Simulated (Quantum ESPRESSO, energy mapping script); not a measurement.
**CrBr2: exchange couplings from total energies (strain in the xy plane +1.5 %)**

How strongly do the moments of CrBr2 couple under PBE+U (4.02 eV), QE, GBRV? The plan is to run several orders and fit a Heisenberg model.

Method: PBE with U = 4.02 eV on Cr d, ortho-atomic projectors; plane waves, U on orthogonalised atomic orbitals unless named otherwise, collinear spin, no spin–orbit coupling, in Quantum ESPRESSO 7.5.

### Step 1. The starting structure

The structure is monoclinic, space group C2/m (No. 12). The conventional cell has a = 7.602 Å, b = 3.717 Å, c = 6.508 Å, α = 90.00°, β = 96.51°, γ = 90.00°. Nearest to Cr lie 6 Br at 2.57 to 3.24 Å. Nearest to Br lie 3 Cr at 2.57 to 3.24 Å. Farther neighbours and most contacts between anions are not listed.

As a file:

```cif
data_structure
_symmetry_space_group_name_H-M 'P 1'
_symmetry_Int_Tables_number 1
_cell_length_a 4.2309
_cell_length_b 4.2309
_cell_length_c 6.5079
_cell_angle_alpha 95.845
_cell_angle_beta 95.845
_cell_angle_gamma 52.115
_cell_volume 91.35
loop_
_atom_site_label
_atom_site_type_symbol
_atom_site_fract_x
_atom_site_fract_y
_atom_site_fract_z
_atom_site_occupancy
Cr1 Cr 0.00000 0.00000 0.00000 1
Br2 Br 0.64577 0.64577 0.23323 1
Br3 Br 0.35423 0.35423 0.76677 1
```

The cell comes from a database of computed structures, and need not be the one that the compound takes in experiment.

This cell differs from the given one by: strain in the xy plane +1.5 %. Atoms follow the cell and are not relaxed.

A Hubbard U penalises fractional filling of the shell. It raises the cost of virtual hops to the neighbours, so couplings that rest on such hops usually weaken. These runs use Quantum ESPRESSO.

### Step 2. Run 1 (parallel; cell A, 6 atoms)

The parallel order is the zero of energy for this cell and mesh.

The potential files are GBRV's for PBE; pw.x takes the functional from them.

The input, pw.in:

```
&control
  calculation = 'scf'
  prefix = 'pw'
  outdir = './tmp/'
  pseudo_dir = './pseudo/'
  verbosity = 'low'
/
&system
  ibrav = 0
  nat = 6
  ntyp = 2
  ecutwfc = 45
  ecutrho = 360
  nbnd = 44
  occupations = 'smearing'
  smearing = 'fd'
  degauss = 0.00367493
  nspin = 2
  starting_magnetization(1) = 0.2143
/
&electrons
  conv_thr = 1.5e-08
  electron_maxstep = 120
  mixing_beta = 0.3
  mixing_mode = 'plain'
/
ATOMIC_SPECIES
  Cr 51.9961 Cr.upf
  Br 79.9040 Br.upf
CELL_PARAMETERS angstrom
  3.80083903 -1.85852082 0.00000000
  0.73774970 0.00000000 -6.46594600
  3.80083903 5.57556247 0.00000000
ATOMIC_POSITIONS crystal
  Cr 0.00000000 0.00000000 0.00000000
  Cr 0.50000000 0.00000000 0.50000000
  Br 0.96866100 0.76677200 0.32288700
  Br 0.46866100 0.76677200 0.82288700
  Br 0.53133900 0.23322800 0.17711300
  Br 0.03133900 0.23322800 0.67711300
K_POINTS automatic
  6 4 4 0 0 0
HUBBARD {ortho-atomic}
U Cr-3d 4.02
```

Run with:

```console
$ OMP_NUM_THREADS=1 mpirun -n 8 pw.x -nk 8 -in pw.in > pw.out
```

Log:

```text
Program PWSCF v.7.5 starts
[...]
unit-cell volume          =    1232.9219 (a.u.)^3
     number of atoms/cell      =            6
[...]
number of electrons       =        56.00
     number of Kohn-Sham states=           44
     kinetic-energy cutoff     =      45.0000  Ry
     charge density cutoff     =     360.0000  Ry
     scf convergence threshold =      1.5E-08
[...]
Exchange-correlation=  SLA  PW   PBX  PBC
[...]
Hubbard projectors: ortho-atomic
     Hubbard parameters of DFT+U (Dudarev formulation) in eV:
[...]
atomic species   magnetization
[...]
2 Sym. Ops., with inversion, found
[...]
number of k points=    52  Fermi-Dirac smearing, width (Ry)=  0.0037
[...]
Number of occupied Hubbard levels =    6.8000
     Atomic wfc used for Hubbard projectors are orthogonalized
[...]
iteration #  1     ecut=    45.00 Ry     beta= 0.30
[...]
Number of occupied Hubbard levels =    8.8498
[...]
total energy              =    -538.42450639 Ry
     estimated scf accuracy    <       0.32048884 Ry
     total magnetization       =     8.00 Bohr mag/cell
     absolute magnetization    =     8.61 Bohr mag/cell
     iteration #  2     ecut=    45.00 Ry     beta= 0.30
[...]
total energy              =    -538.48589747 Ry
     estimated scf accuracy    <       0.07842404 Ry
     total magnetization       =     8.00 Bohr mag/cell
     absolute magnetization    =     8.44 Bohr mag/cell
     iteration #  3     ecut=    45.00 Ry     beta= 0.30
[...]
total energy              =    -538.50621897 Ry
     estimated scf accuracy    <       0.02264377 Ry
     total magnetization       =     8.00 Bohr mag/cell
     absolute magnetization    =     8.54 Bohr mag/cell
     iteration #  4     ecut=    45.00 Ry     beta= 0.30
[...]
total energy              =    -538.51412526 Ry
     estimated scf accuracy    <       0.00748539 Ry
     total magnetization       =     8.00 Bohr mag/cell
     absolute magnetization    =     8.53 Bohr mag/cell
     iteration #  5     ecut=    45.00 Ry     beta= 0.30
[...]
total energy              =    -538.51470904 Ry
     estimated scf accuracy    <       0.00096704 Ry
     total magnetization       =     8.00 Bohr mag/cell
     absolute magnetization    =     8.56 Bohr mag/cell
     iteration #  6     ecut=    45.00 Ry     beta= 0.30
[...]
total energy              =    -538.51490113 Ry
     estimated scf accuracy    <       0.00007929 Ry
     total magnetization       =     8.00 Bohr mag/cell
     absolute magnetization    =     8.58 Bohr mag/cell
     iteration #  7     ecut=    45.00 Ry     beta= 0.30
[...]
total energy              =    -538.51492291 Ry
     estimated scf accuracy    <       0.00002970 Ry
     total magnetization       =     8.00 Bohr mag/cell
     absolute magnetization    =     8.57 Bohr mag/cell
     iteration #  8     ecut=    45.00 Ry     beta= 0.30
[...]
total energy              =    -538.51493297 Ry
     estimated scf accuracy    <       0.00000432 Ry
     total magnetization       =     8.00 Bohr mag/cell
     absolute magnetization    =     8.57 Bohr mag/cell
     iteration #  9     ecut=    45.00 Ry     beta= 0.30
[...]
total energy              =    -538.51493556 Ry
     estimated scf accuracy    <       0.00000239 Ry
     total magnetization       =     8.00 Bohr mag/cell
     absolute magnetization    =     8.57 Bohr mag/cell
     iteration # 10     ecut=    45.00 Ry     beta= 0.30
[...]
total energy              =    -538.51493657 Ry
     estimated scf accuracy    <       0.00000029 Ry
     total magnetization       =     8.00 Bohr mag/cell
     absolute magnetization    =     8.57 Bohr mag/cell
     iteration # 11     ecut=    45.00 Ry     beta= 0.30
[...]
total energy              =    -538.51493699 Ry
     estimated scf accuracy    <       0.00000011 Ry
     total magnetization       =     8.00 Bohr mag/cell
     absolute magnetization    =     8.57 Bohr mag/cell
     iteration # 12     ecut=    45.00 Ry     beta= 0.30
[...]
total energy              =    -538.51493721 Ry
     estimated scf accuracy    <       0.00000005 Ry
     total magnetization       =     8.00 Bohr mag/cell
     absolute magnetization    =     8.57 Bohr mag/cell
     iteration # 13     ecut=    45.00 Ry     beta= 0.30
[...]
Magnetic moment per site  (integrated on atomic sphere of radius R)
     atom   1 (R=0.251)  charge= 12.0907  magn=  3.6341
     atom   2 (R=0.251)  charge= 12.0907  magn=  3.6341
     atom   3 (R=0.251)  charge=  4.9267  magn= -0.0440
     atom   4 (R=0.251)  charge=  4.9267  magn= -0.0440
     atom   5 (R=0.251)  charge=  4.9267  magn= -0.0440
     atom   6 (R=0.251)  charge=  4.9267  magn= -0.0440
     End of self-consistent calculation
     =================== HUBBARD OCCUPATIONS ===================
     ------------------------ ATOM    1 ------------------------
     Tr[ns(  1)] (up, down, total) =   4.21069  0.20036  4.41105
     Atomic magnetic moment for atom   1 =   4.01033
     SPIN  1
     eigenvalues:
       0.266  0.979  0.988  0.988  0.989
     eigenvectors (columns):
       0.000 -0.009 -0.492 -0.000  0.871
      -0.000  0.729  0.593 -0.000  0.342
       0.849  0.000 -0.000  0.528  0.000
      -0.000  0.685 -0.638  0.000 -0.353
      -0.528  0.000 -0.000  0.849  0.000
     occupation matrix ns (before diag.):
       0.989  0.000 -0.000 -0.000  0.000
       0.000  0.983  0.000 -0.005 -0.000
      -0.000  0.000  0.468  0.000  0.324
      -0.000 -0.005  0.000  0.984 -0.000
[...]
SPIN  2
     eigenvalues:
[...]
eigenvectors (columns):
[...]
occupation matrix ns (before diag.):
[...]
------------------------ ATOM    2 ------------------------
     Tr[ns(  2)] (up, down, total) =   4.21069  0.20036  4.41106
     Atomic magnetic moment for atom   2 =   4.01033
     SPIN  1
     eigenvalues:
[...]
eigenvectors (columns):
[...]
occupation matrix ns (before diag.):
[...]
SPIN  2
     eigenvalues:
[...]
eigenvectors (columns):
[...]
occupation matrix ns (before diag.):
       0.016 -0.003  0.000  0.002 -0.000
      -0.003  0.023 -0.000  0.007  0.000
       0.000 -0.000  0.091 -0.000 -0.048
       0.002  0.007 -0.000  0.025  0.000
      -0.000  0.000 -0.048  0.000  0.045
     Number of occupied Hubbard levels =    8.8221
     Number of k-points >= 100: set verbosity='high' to print the bands.
     the Fermi energy is     4.1520 ev
!    total energy              =    -538.51493736 Ry
     estimated scf accuracy    <          9.1E-09 Ry
     smearing contrib. (-TS)   =      -0.00000000 Ry
     internal energy E=F+TS    =    -538.51493736 Ry
     The total energy is F=E-TS. E is the sum of the following terms:
     one-electron contribution =    -348.79676421 Ry
     hartree contribution      =     188.67382064 Ry
     xc contribution           =    -149.85626436 Ry
     ewald contribution        =    -228.66403239 Ry
     Hubbard energy            =       0.12830296 Ry
     total magnetization       =     8.00 Bohr mag/cell
     absolute magnetization    =     8.57 Bohr mag/cell
     convergence has been achieved in  13 iterations
=------------------------------------------------------------------------------=
   JOB DONE.
=------------------------------------------------------------------------------=
```

It took 59 s on 8 MPI ranks of Intel Xeon 6975P-C (Granite Rapids), shared host; peak memory 2.2 GiB.

Spin moment in the sphere by atom:

| atom | spin moment in the sphere (μB) |
| --- | --- |
| Cr1 | 3.63 |
| Cr2 | 3.63 |
| Br3 | -0.04 |
| Br4 | -0.04 |
| Br5 | -0.04 |
| Br6 | -0.04 |

The run ends ferromagnetic.

### Step 3. Compensated +− start in cell A (6 atoms)

This order reverses 2 of the 2 neighbours at 3.72 Å, 2 of the 4 neighbours at 4.23 Å and 0 of the 2 neighbours at 6.51 Å, counted for an average magnetic atom.

pw.in, as its differences from that of step 2:

```diff
@@ -10,6 +10,6 @@
   nat = 6
-  ntyp = 2
+  ntyp = 3
   ecutwfc = 45
   ecutrho = 360
-  nbnd = 44
+  nbnd = 40
   occupations = 'smearing'
@@ -19,2 +19,3 @@
   starting_magnetization(1) = 0.2143
+  starting_magnetization(2) = -0.2143
 /
@@ -27,3 +28,4 @@
 ATOMIC_SPECIES
-  Cr 51.9961 Cr.upf
+  Cr1 51.9961 Cr.upf
+  Cr2 51.9961 Cr.upf
   Br 79.9040 Br.upf
@@ -34,4 +36,4 @@
 ATOMIC_POSITIONS crystal
-  Cr 0.00000000 0.00000000 0.00000000
-  Cr 0.50000000 0.00000000 0.50000000
+  Cr1 0.00000000 0.00000000 0.00000000
+  Cr2 0.50000000 0.00000000 0.50000000
   Br 0.96866100 0.76677200 0.32288700
@@ -43,2 +45,3 @@
 HUBBARD {ortho-atomic}
-U Cr-3d 4.02
+U Cr1-3d 4.02
+U Cr2-3d 4.02
```

Log:

```text
[banner, memory and clock lines left out]
Program PWSCF v.7.5 starts
[...]
unit-cell volume          =    1232.9219 (a.u.)^3
     number of atoms/cell      =            6
[...]
number of electrons       =        56.00
     number of Kohn-Sham states=           40
     kinetic-energy cutoff     =      45.0000  Ry
     charge density cutoff     =     360.0000  Ry
     scf convergence threshold =      1.5E-08
[...]
Exchange-correlation=  SLA  PW   PBX  PBC
[...]
Hubbard projectors: ortho-atomic
     Hubbard parameters of DFT+U (Dudarev formulation) in eV:
[...]
atomic species   magnetization
[...]
2 Sym. Ops., with inversion, found
[...]
number of k points=    52  Fermi-Dirac smearing, width (Ry)=  0.0037
[...]
Number of occupied Hubbard levels =    6.8000
     Atomic wfc used for Hubbard projectors are orthogonalized
[...]
iteration #  1     ecut=    45.00 Ry     beta= 0.30
[...]
Number of occupied Hubbard levels =    8.8644
[...]
total energy              =    -538.42737914 Ry
     estimated scf accuracy    <       0.31539506 Ry
     total magnetization       =     0.00 Bohr mag/cell
     absolute magnetization    =     8.49 Bohr mag/cell
     iteration #  2     ecut=    45.00 Ry     beta= 0.30
[...]
total energy              =    -538.48464287 Ry
     estimated scf accuracy    <       0.08020763 Ry
     total magnetization       =     0.00 Bohr mag/cell
     absolute magnetization    =     8.36 Bohr mag/cell
     iteration #  3     ecut=    45.00 Ry     beta= 0.30
[...]
total energy              =    -538.50475793 Ry
     estimated scf accuracy    <       0.02266537 Ry
     total magnetization       =    -0.00 Bohr mag/cell
     absolute magnetization    =     8.47 Bohr mag/cell
[...]
total energy              =    -538.51476893 Ry
[...]
iteration # 13     ecut=    45.00 Ry     beta= 0.30
[...]
total energy              =    -538.51476908 Ry
     estimated scf accuracy    <       0.00000009 Ry
     total magnetization       =     0.00 Bohr mag/cell
     absolute magnetization    =     8.49 Bohr mag/cell
     iteration # 14     ecut=    45.00 Ry     beta= 0.30
[...]
Magnetic moment per site  (integrated on atomic sphere of radius R)
     atom   1 (R=0.251)  charge= 12.0899  magn=  3.6227
     atom   2 (R=0.251)  charge= 12.0899  magn= -3.6227
     atom   3 (R=0.251)  charge=  4.9269  magn= -0.0089
     atom   4 (R=0.251)  charge=  4.9269  magn=  0.0089
     atom   5 (R=0.251)  charge=  4.9269  magn=  0.0089
     atom   6 (R=0.251)  charge=  4.9269  magn= -0.0089
     End of self-consistent calculation
     =================== HUBBARD OCCUPATIONS ===================
     ------------------------ ATOM    1 ------------------------
     Tr[ns(  1)] (up, down, total) =   4.20920  0.20352  4.41271
     Atomic magnetic moment for atom   1 =   4.00568
     SPIN  1
     eigenvalues:
       0.266  0.979  0.988  0.988  0.989
     eigenvectors (columns):
       0.000 -0.016  0.484 -0.018  0.875
       0.004  0.755 -0.568  0.011  0.328
[...]
occupation matrix ns (before diag.):
[...]
SPIN  2
     eigenvalues:
[...]
eigenvectors (columns):
[...]
occupation matrix ns (before diag.):
[...]
------------------------ ATOM    2 ------------------------
     Tr[ns(  2)] (up, down, total) =   0.20352  4.20920  4.41272
     Atomic magnetic moment for atom   2 =  -4.00568
     SPIN  1
     eigenvalues:
[...]
eigenvectors (columns):
[...]
occupation matrix ns (before diag.):
[...]
SPIN  2
     eigenvalues:
[...]
eigenvectors (columns):
[...]
occupation matrix ns (before diag.):
[...]
-0.000 -0.005 -0.001  0.984  0.001
       0.000  0.001  0.325  0.001  0.786
     Number of occupied Hubbard levels =    8.8254
     Number of k-points >= 100: set verbosity='high' to print the bands.
     the Fermi energy is     3.9738 ev
!    total energy              =    -538.51476920 Ry
     estimated scf accuracy    <          5.2E-09 Ry
     smearing contrib. (-TS)   =      -0.00000000 Ry
     internal energy E=F+TS    =    -538.51476920 Ry
     The total energy is F=E-TS. E is the sum of the following terms:
     one-electron contribution =    -348.78665187 Ry
     hartree contribution      =     188.65939107 Ry
     xc contribution           =    -149.85279366 Ry
     ewald contribution        =    -228.66403239 Ry
     Hubbard energy            =       0.12931766 Ry
     total magnetization       =     0.00 Bohr mag/cell
     absolute magnetization    =     8.49 Bohr mag/cell
     convergence has been achieved in  14 iterations
```

Elapsed: 56 s, on 8 MPI ranks; peak memory 2.2 GiB.

Spin moment in the sphere by atom:

| atom | spin moment in the sphere (μB) |
| --- | --- |
| Cr1 | 3.62 |
| Cr2 | -3.62 |
| Br3 | -0.01 |
| Br4 | 0.01 |
| Br5 | 0.01 |
| Br6 | -0.01 |

The run ends antiferromagnetic, 1.14 meV a magnetic atom above the parallel order of its cell, a difference that unlike orbital or electronic states can set, not exchange alone.

### Step 4. Parallel start in cell B (6 atoms)

The parallel order again, as the reference for this cell.

This run holds the same structure in another cell (a 4.231 → 3.717 Å, b 6.508 → 7.392 Å, c 6.748 → 7.602 Å, α 86.3 → 114.5°, β 81.8 → 90.0°, γ 84.2 → 104.6°).

The input, pw.in:

```
&control
  calculation = 'scf'
  prefix = 'pw'
  outdir = './tmp/'
  pseudo_dir = './pseudo/'
  verbosity = 'low'
/
&system
  ibrav = 0
  nat = 6
  ntyp = 2
  ecutwfc = 45
  ecutrho = 360
  nbnd = 44
  occupations = 'smearing'
  smearing = 'fd'
  degauss = 0.00367493
  nspin = 2
  starting_magnetization(1) = 0.2143
/
&electrons
  conv_thr = 1.5e-08
  electron_maxstep = 120
  mixing_beta = 0.3
  mixing_mode = 'plain'
/
ATOMIC_SPECIES
  Cr 51.9961 Cr.upf
  Br 79.9040 Br.upf
CELL_PARAMETERS angstrom
  0.00000000 -3.71704165 0.00000000
  -3.06308933 1.85852082 -6.46594600
  7.60167807 0.00000000 0.00000000
ATOMIC_POSITIONS crystal
  Cr 0.00000000 0.00000000 0.00000000
  Cr 0.50000000 0.00000000 0.50000000
  Br 0.88338600 0.76677200 0.52916000
  Br 0.38338600 0.76677200 0.02916000
  Br 0.61661400 0.23322800 0.97084000
  Br 0.11661400 0.23322800 0.47084000
K_POINTS automatic
  7 7 4 0 0 0
HUBBARD {ortho-atomic}
U Cr-3d 4.02
```

Log:

```text
[banner, memory and clock lines left out]
Program PWSCF v.7.5 starts
[...]
unit-cell volume          =    1232.9219 (a.u.)^3
     number of atoms/cell      =            6
[...]
number of electrons       =        56.00
     number of Kohn-Sham states=           44
     kinetic-energy cutoff     =      45.0000  Ry
     charge density cutoff     =     360.0000  Ry
[...]
The total energy is F=E-TS. E is the sum of the following terms:
     one-electron contribution =    -348.79621829 Ry
     hartree contribution      =     188.67324562 Ry
     xc contribution           =    -149.85622663 Ry
     ewald contribution        =    -228.66403228 Ry
     Hubbard energy            =       0.12829949 Ry
     total magnetization       =     8.00 Bohr mag/cell
     absolute magnetization    =     8.57 Bohr mag/cell
     convergence has been achieved in  13 iterations
[key lines of the parts left out:]
!    total energy              =    -538.51493208 Ry
the Fermi energy is     4.1157 ev
```

Wall time 63 s (8 MPI ranks); peak memory 2.3 GiB; 8.4 min of CPU time.

The run ends ferromagnetic. For each magnetic atom its energy differs from the parallel run of the first cell by 0.04 meV, an error that one common reference would have brought in.

(Part 1 of 2 ends here.)

[Logs and program files are shortened in this print: banners, set-up blocks, solver, clock and traceback lines can be left out without a mark of their own.]

[Logs are printed without paths, hosts, clocks, repeated set-up lines and the standing remarks that a program may print on its own settings, such as how far it seeks lower states.]

[Hosts, paths, dates, database ids (printed as entryN), source tags and the programs' standing remarks are cut or masked in the printed files.]

[Where a cell is said to come from a database of computed structures, the database is the Materials Project.]
